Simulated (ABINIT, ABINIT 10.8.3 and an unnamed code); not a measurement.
**Do two plane-wave codes agree on TlCl (Fm-3m)?**

Wanted: a cross-check of GW on TlCl (Fm-3m) between programs and kinds of potentials.

Method: LDA and many-body steps on it, plane waves, in ABINIT 10.8.3 and the unnamed code.

**1. Set-up**

It takes space group Fm-3m (No. 225, cubic). The conventional cell has a = 6.439 Å, b = 6.439 Å, c = 6.439 Å, α = 90.00°, β = 90.00°, γ = 90.00°. Nearest to Tl lie 6 Cl at 3.22 Å. Nearest to Cl lie 6 Tl at 3.22 Å. Farther neighbours and most contacts between anions are not listed.

The cell and positions are those that the Materials Project relaxed with its own functionals (PBE, PBE+U or r2SCAN), kept fixed. This is not the form that TlCl usually takes at ambient conditions. Spin-orbit coupling is left out unless a step names it.

**2. Empty states on the mesh, 4×4×4 mesh, 217 bands**

This step: ABINIT 10.8.3; DFT, LDA, plane waves, norm-conserving pseudopotentials.

The sums over transitions need many empty states on a uniform mesh; this step solves for them.

File run.abi:

```
acell 3*1.0 Angstrom
rprim 
  0.000000000000 3.219550764400 3.219550764400
  3.219550764400 0.000000000000 3.219550764400
  3.219550764400 3.219550764400 0.000000000000
ntypat 2
znucl 81 17
natom 2
typat 1 2
xred 
  0.000000000000 0.000000000000 0.000000000000
  0.500000000000 0.500000000000 0.500000000000
pp_dirpath "pseudos"
pseudos "Tl.upf, Cl.upf"
ecut 27
ngkpt 4 4 4
nshiftk 1
shiftk 0 0 0
kptopt 1
chksymbreak 0
irdden 1
istwfk *1
nband 217
prtvol 0
optdriver 6
gwr_task "HDIAGO"
paral_kgb 0
occopt 1
indata_prefix "in"
outdata_prefix "out"
tmpdata_prefix "tmp"
```

Launch:

```console
> OMP_NUM_THREADS=1 mpirun -n 4 abinit run.abi > log
```

The log of the run:

```text
.Version 10.8.3 of ABINIT. v10.8.2 released Aug 2026.

 Symmetries : space group Fm -3 m (#225); Bravais cF (face-center cubic)
[... echo of the input left out ...]
== DATASET  1 ==================================================================
-   mpi_nproc: 4, omp_nthreads: 1 (-1 if OMP is not activated)

--- !DatasetInfo
iteration_state: {dtset: 1, }
dimensions: {natom: 2, nkpt: 8, mband: 217, nsppol: 1, nspinor: 1, nspden: 1, mpw: 3042, }
cutoff_energies: {ecut:  27.0, pawecutdg:  -1.0, }
[...]
Direct band gap semiconductor
 Fundamental gap:     2.175 (eV)
   VBM:     0.742 (eV) at k: [ 5.0000E-01,  0.0000E+00,  0.0000E+00]
   CBM:     2.917 (eV) at k: [ 5.0000E-01,  0.0000E+00,  0.0000E+00]
 Direct gap:         2.175 (eV) at k: [ 5.0000E-01,  0.0000E+00,  0.0000E+00]

== END DATASET(S) ==============================================================
================================================================================

 -outvars: echo values of variables after computation  --------
           etotal      0.0000000000E+00
            nband         217
             nkpt           8
          spgroup         225
 [... the other variables as echoed above ...]

 Calculation completed.
```

The job ended after 84 s (4 MPI ranks of Arm Neoverse N1, shared host; peak memory 2.2 GiB; 5.6 min of CPU time).

Numbers from this step:

- gap: 2.175 eV
- k of the valence top: 0.5, 0, 0
- k of the conduction bottom: 0.5, 0, 0
- least direct gap: 2.175 eV
- k points computed: 8
- lowest point of the top converged band, above the valence top: 112.7989 eV

On this mesh the gap is 2.175 eV.

The density comes from a self-consistent run that is not shown.

**3. Screening, 4×4×4 mesh, 91 bands, screening to 141.5 eV**

The RPA dielectric matrix is built and inverted for each q.

This step: RPA screening on LDA, plane waves, norm-conserving pseudopotentials.

Edit run.abi of step 2 so:

```diff
@@ -20,10 +20,11 @@
 chksymbreak 0
-irdden 1
 istwfk *1
-nband 217
-prtvol 0
-optdriver 6
-gwr_task "HDIAGO"
-paral_kgb 0
 occopt 1
+irdwfk 1
+optdriver 3
+nband 91
+ecuteps 5.2
+inclvkb 2
+awtr 1
+symchi 1
 indata_prefix "in"
```

The log of the run:

```text
.Version 10.8.3 of ABINIT. v10.8.2 released Aug 2026.

 Symmetries : space group Fm -3 m (#225); Bravais cF (face-center cubic)
[... echo of the input left out ...]
== DATASET  1 ==================================================================
-   mpi_nproc: 4, omp_nthreads: 1 (-1 if OMP is not activated)

--- !DatasetInfo
iteration_state: {dtset: 1, }
dimensions: {natom: 2, nkpt: 8, mband: 91, nsppol: 1, nspinor: 1, nspden: 1, mpw: 3042, }
cutoff_energies: {ecut:  27.0, pawecutdg:  -1.0, }
electrons: {nelect:   2.00000000E+01, charge:   0.00000000E+00, occopt:   1.00000000E+00, tsmear:   1.00000000E-02, }

 SCREENING: Calculation of the susceptibility and dielectric matrices

 Based on a program developped by R.W. Godby, V. Olevano, G. Onida, and L. Reining.
 Incorporated in ABINIT by V. Olevano, G.-M. Rignanese, and M. Torrent.
.Using double precision arithmetic ; gwpc =  8

[... cell and pseudopotentials left out ...]
--------------------------------------------------------------------------------

 ==== K-mesh for the wavefunctions ====
 Number of points in the irreducible wedge :     8
[... list of points left out ...]
 Together with 48 symmetry operations and time-reversal symmetry
 yields    64 points in the full Brillouin Zone.

 ==== Q-mesh for the screening function ====
 Number of points in the irreducible wedge :     8
[... list of points left out ...]
 Together with 48 symmetry operations and time-reversal symmetry
 yields    64 points in the full Brillouin Zone.

 setmesh: FFT mesh size selected  =    30x   30x   30
          total number of points  =        27000

 vcoul_init : cutoff-mode = AUXILIARY_FUNCTION
 q-points for optical limit:   1
     1)      0.000010    0.000020    0.000030

- screening: taking advantage of time-reversal symmetry
- Maximum band index for partially occupied states nbvw = 10
- Remaining bands to be divided among processors   nbcw = 81
- Number of bands treated by each node ~20

 Number of electrons calculated from density =   20.0000; Expected =   20.0000
 average of density, n =  0.044404
 r_s =    1.7519
 omega_plasma =   20.3266 [eV]

 calculating chi0 at frequencies [eV] :
  1    0.000000E+00    0.000000E+00
  2    0.000000E+00    2.032658E+01

--------------------------------------------------------------------------------
  q-point number  1        q = ( 0.000000, 0.000000, 0.000000) [r.l.u.]
--------------------------------------------------------------------------------
[... chi0 elements left out ...]
 For q-point:  0.000010 0.000020 0.000030
  dielectric constant =   4.5159
  dielectric constant without local fields =   5.5423

  Average fulfillment of the sum rule on Im[epsilon] for q-point    1 :     79.62  [%]
[... wings left out ...]
  q-point number  2        q = ( 0.250000, 0.000000, 0.000000) [r.l.u.]
--------------------------------------------------------------------------------
[... chi0 elements left out ...]
  Average fulfillment of the sum rule on Im[epsilon] for q-point    2 :    107.48  [%]

 [... 6 further q-points ...]
```

Elapsed: 57 s, on 4 MPI ranks; peak memory 0.8 GiB; 3.8 min of CPU time.

This step gave:

```yaml
eps_infinity_with_local_fields_on_this_mesh_along_the_program_s_q_direction: 4.516
the_same_without_local_fields: 5.542
plasma_frequency: 20.33 eV
plane_waves_in_the_screening_matrix: 259
```

Local fields lower ε∞ by 19 %.

**4. ABINIT, norm-conserving, Godby-Needs plasmon pole**

The self-energy is evaluated for the states that the input lists, and the levels follow from it, in one-shot runs by the linearised quasiparticle equation.

This step: G0W0 on LDA, plane waves, norm-conserving pseudopotentials.

Edit run.abi of step 3 so:

```diff
@@ -23,8 +23,17 @@
 irdwfk 1
-optdriver 3
+optdriver 4
 nband 91
+gwcalctyp 0
+ecutsigx 27
+symsigma 1
+nkptgw 2
+kptgw 
+  0.5000000000 0.0000000000 0.0000000000
+  0.0000000000 0.0000000000 0.0000000000
+bdgw 
+  8 13
+  8 13
 ecuteps 5.2
-inclvkb 2
-awtr 1
-symchi 1
+irdscr 1
+ppmodel 1
 indata_prefix "in"
```

The log of the run:

```text
.Version 10.8.3 of ABINIT. v10.8.2 released Aug 2026.

 Symmetries : space group Fm -3 m (#225); Bravais cF (face-center cubic)
[... echo of the input left out ...]
== DATASET  1 ==================================================================
-   mpi_nproc: 4, omp_nthreads: 1 (-1 if OMP is not activated)

--- !DatasetInfo
iteration_state: {dtset: 1, }
dimensions: {natom: 2, nkpt: 8, mband: 91, nsppol: 1, nspinor: 1, nspden: 1, mpw: 3042, }
cutoff_energies: {ecut:  27.0, pawecutdg:  -1.0, }
electrons: {nelect:   2.00000000E+01, charge:   0.00000000E+00, occopt:   1.00000000E+00, tsmear:   1.00000000E-02, }

 SIGMA: Calculation of the GW corrections

 Based on a program developped by R.W. Godby, V. Olevano, G. Onida, and L. Reining.
 Incorporated in ABINIT by V. Olevano, G.-M. Rignanese, and M. Torrent.
.Using double precision arithmetic ; gwpc =  8

[... cell and pseudopotentials left out ...]
--------------------------------------------------------------------------------

 ==== K-mesh for the wavefunctions ====
 Number of points in the irreducible wedge :     8
[... list of points left out ...]
 Together with 48 symmetry operations and time-reversal symmetry
 yields    64 points in the full Brillouin Zone.

 ==== Q-mesh for screening function ====
 Number of points in the irreducible wedge :     8
[... list of points left out ...]
 Together with 48 symmetry operations and time-reversal symmetry
 yields    64 points in the full Brillouin Zone.

 vcoul_init : cutoff-mode = AUXILIARY_FUNCTION
 q-points for optical limit:   1
     1)      0.000010    0.000020    0.000030
 setmesh: FFT mesh size selected  =    45x   45x   45
          total number of points  =        91125

 Number of electrons calculated from density =   20.0000; Expected =   20.0000
 average of density, n =  0.044404
 r_s =    1.7519
 omega_plasma =   20.3266 [eV]

 === KS Band Gaps ===
  >>>> For spin  1
   Minimum direct gap =   2.1755 [eV], located at k-point      :   0.5000  0.0000  0.0000
   Fundamental gap    =   2.1755 [eV], Top of valence bands at :   0.5000  0.0000  0.0000
                                       Bottom of conduction at :   0.5000  0.0000  0.0000
 SIGMA fundamental parameters:
 PLASMON POLE MODEL  1
 number of plane-waves for SigmaX                 2975
 number of plane-waves for SigmaC and W            259
 number of plane-waves for wavefunctions          2975
 number of bands                                    91
 number of independent spin polarizations            1
 number of spinorial components                      1
 number of k-points in IBZ                           8
 number of q-points in IBZ                           8
 number of symmetry operations                      48
 number of k-points in BZ                           64
 number of q-points in BZ                           64
 number of frequencies for dSigma/dE                 9
 frequency step for dSigma/dE [eV]                0.25
 number of omega for Sigma on real axis              0
 max omega for Sigma on real axis  [eV]           0.00
 zcut for avoiding poles [eV]                     0.10

 EPSILON^-1 parameters (SCR file):
 dimension of the eps^-1 matrix on file            259
 dimension of the eps^-1 matrix used               259
 number of plane-waves for wavefunctions          2975
 number of bands                                    91
 number of q-points in IBZ                           8
 number of frequencies                               2
 number of real frequencies                          1
 number of imag frequencies                          1

 matrix elements of self-energy operator (all in [eV])

 Perturbative Calculation

--- !SelfEnergy_ee
iteration_state: {dtset: 1, }
kpoint     : [   0.500,    0.000,    0.000, ]
spin       : 1
KS_gap     :    2.175
QP_gap     :    3.798
Delta_QP_KS:    1.622
data: !SigmaeeData |
     Band     E0 <VxcDFT>   SigX SigC(E0)      Z dSigC/dE  Sig(E)    E-E0       E
        8  -0.881 -13.991 -18.257   2.957   0.769  -0.300 -14.998  -1.008  -1.888
        9  -0.881 -13.991 -18.257   2.957   0.769  -0.300 -14.998  -1.008  -1.888
       10   0.742 -14.388 -17.213   1.525   0.789  -0.267 -15.414  -1.026  -0.285
       11   2.917  -8.435  -5.073  -2.644   0.831  -0.204  -7.839   0.596   3.513
       12   5.337  -9.489  -5.756  -2.769   0.825  -0.212  -8.694   0.795   6.132
       13   5.337  -9.489  -5.756  -2.769   0.825  -0.212  -8.694   0.795   6.132

--- !SelfEnergy_ee
iteration_state: {dtset: 1, }
kpoint     : [   0.000,    0.000,    0.000, ]
spin       : 1
KS_gap     :    8.549
QP_gap     :   10.493
Delta_QP_KS:    1.944
data: !SigmaeeData |
     Band     E0 <VxcDFT>   SigX SigC(E0)      Z dSigC/dE  Sig(E)    E-E0       E
[...]
11   7.496 -10.428  -6.253  -3.119   0.806  -0.240  -9.576   0.852   8.348
       12   7.496 -10.428  -6.253  -3.119   0.806  -0.240  -9.576   0.852   8.348
       13   7.496 -10.428  -6.253  -3.119   0.806  -0.240  -9.576   0.852   8.348

== END DATASET(S) ==============================================================
================================================================================

 -outvars: echo values of variables after computation  --------
           etotal      0.0000000000E+00
            nband          91
             nkpt           8
          spgroup         225
 [... the other variables as echoed above ...]

 Calculation completed.
```

Elapsed: 23 s, on 4 MPI ranks; peak memory 0.85 GiB; 90 s of CPU time.

Numbers from this step:

- G0W0 gap on the points computed: 3.798 eV
- starting gap on the mesh: 2.175 eV
- k of the valence top: 0.5, 0, 0
- k of the conduction bottom: 0.5, 0, 0
- Z at the valence top: 0.789
- Z at the conduction bottom: 0.831
- least direct G0W0 gap on the computed points: 3.798 eV

The gap on the mesh goes from 2.18 eV to 3.80 eV, a correction of +1.62 eV.

**5. Screening, 4×4×4 mesh, 91 bands, screening to 141.5 eV**

This step: RPA screening on LDA, plane waves, norm-conserving pseudopotentials.

Edit run.abi of step 4 so:

```diff
@@ -23,17 +23,14 @@
 irdwfk 1
-optdriver 4
+optdriver 3
 nband 91
-gwcalctyp 0
-ecutsigx 27
-symsigma 1
-nkptgw 2
-kptgw 
-  0.5000000000 0.0000000000 0.0000000000
-  0.0000000000 0.0000000000 0.0000000000
-bdgw 
-  8 13
-  8 13
 ecuteps 5.2
-irdscr 1
-ppmodel 1
+inclvkb 2
+awtr 1
+symchi 1
+gwcalctyp 2
+nfreqre 16
+freqremax 40 eV
+nfreqim 8
+spmeth 1
+nomegasf 120
 indata_prefix "in"
```

The log of the run:

```text
.Version 10.8.3 of ABINIT. v10.8.2 released Aug 2026.

 Symmetries : space group Fm -3 m (#225); Bravais cF (face-center cubic)
[... echo of the input left out ...]
== DATASET  1 ==================================================================
-   mpi_nproc: 4, omp_nthreads: 1 (-1 if OMP is not activated)

--- !DatasetInfo
iteration_state: {dtset: 1, }
dimensions: {natom: 2, nkpt: 8, mband: 91, nsppol: 1, nspinor: 1, nspden: 1, mpw: 3042, }
cutoff_energies: {ecut:  27.0, pawecutdg:  -1.0, }
electrons: {nelect:   2.00000000E+01, charge:   0.00000000E+00, occopt:   1.00000000E+00, tsmear:   1.00000000E-02, }

 SCREENING: Calculation of the susceptibility and dielectric matrices

 Based on a program developped by R.W. Godby, V. Olevano, G. Onida, and L. Reining.
 Incorporated in ABINIT by V. Olevano, G.-M. Rignanese, and M. Torrent.
.Using double precision arithmetic ; gwpc =  8

[... cell and pseudopotentials left out ...]
--------------------------------------------------------------------------------

 ==== K-mesh for the wavefunctions ====
 Number of points in the irreducible wedge :     8
[... list of points left out ...]
 Together with 48 symmetry operations and time-reversal symmetry
 yields    64 points in the full Brillouin Zone.

 ==== Q-mesh for the screening function ====
 Number of points in the irreducible wedge :     8
[... list of points left out ...]
 Together with 48 symmetry operations and time-reversal symmetry
 yields    64 points in the full Brillouin Zone.

 setmesh: FFT mesh size selected  =    30x   30x   30
          total number of points  =        27000

 vcoul_init : cutoff-mode = AUXILIARY_FUNCTION
 q-points for optical limit:   1
     1)      0.000010    0.000020    0.000030

- screening: taking advantage of time-reversal symmetry
- Maximum band index for partially occupied states nbvw = 10
- Remaining bands to be divided among processors   nbcw = 81
- Number of bands treated by each node ~20

 Number of electrons calculated from density =   20.0000; Expected =   20.0000
 average of density, n =  0.044404
 r_s =    1.7519
 omega_plasma =   20.3266 [eV]

 calculating chi0 at frequencies [eV] :
  1    0.000000E+00    0.000000E+00
  2    2.666667E+00    0.000000E+00
  3    5.333333E+00    0.000000E+00
[...]
23    0.000000E+00    5.176827E+01
 24    0.000000E+00    7.289029E+01

--------------------------------------------------------------------------------
  q-point number  1        q = ( 0.000000, 0.000000, 0.000000) [r.l.u.]
--------------------------------------------------------------------------------
[... chi0 elements left out ...]
  [... further frequencies ...]

 No. of calculated frequencies >  15, stop printing
 For q-point:  0.000010 0.000020 0.000030
  dielectric constant =   4.5484
  dielectric constant without local fields =   5.5815

  Average fulfillment of the sum rule on Im[epsilon] for q-point    1 :     79.62  [%]
[... wings left out ...]
  q-point number  2        q = ( 0.250000, 0.000000, 0.000000) [r.l.u.]
--------------------------------------------------------------------------------
[... chi0 elements left out ...]
  [... further frequencies ...]

 No. of calculated frequencies >  15, stop printing
  Average fulfillment of the sum rule on Im[epsilon] for q-point    2 :    107.49  [%]

 [... 6 further q-points ...]
```

The job ended after 96 s (4 MPI ranks; peak memory 1.1 GiB; 6.4 min of CPU time).

Numbers from this step:

```
ε∞ with local fields, on this mesh, along the program's q direction : 4.548
the same without local fields                                       : 5.582
plasma frequency                                                    : 20.33 eV
plane waves in the screening matrix                                 : 259
```

[end of part 1 of 2]

[Paths, hosts, dates, memory and timing lines, banners, echoed tables and standing remarks are left out of the program output.]

[Logs are printed without paths, hosts, clocks, repeated set-up lines and the standing remarks that a program may print on its own settings, such as how far it seeks lower states.]

[Runs of the session that timed out or met a known fault of the program may be left out.]

[Hosts, paths, dates, database ids (printed as entryN), source tags and the programs' standing remarks are cut or masked in the printed files.]

[G0W0 gaps are taken among the corrected bands and points alone; a level outside them can change the order at an edge.]

[Where the unnamed code stands beside ABINIT at settings called matched, ABINIT's density can come from a denser mesh and the files from another edition; pairs whose starting gaps differed by over 0.03 eV were left out, so agreement reads better than it is.]
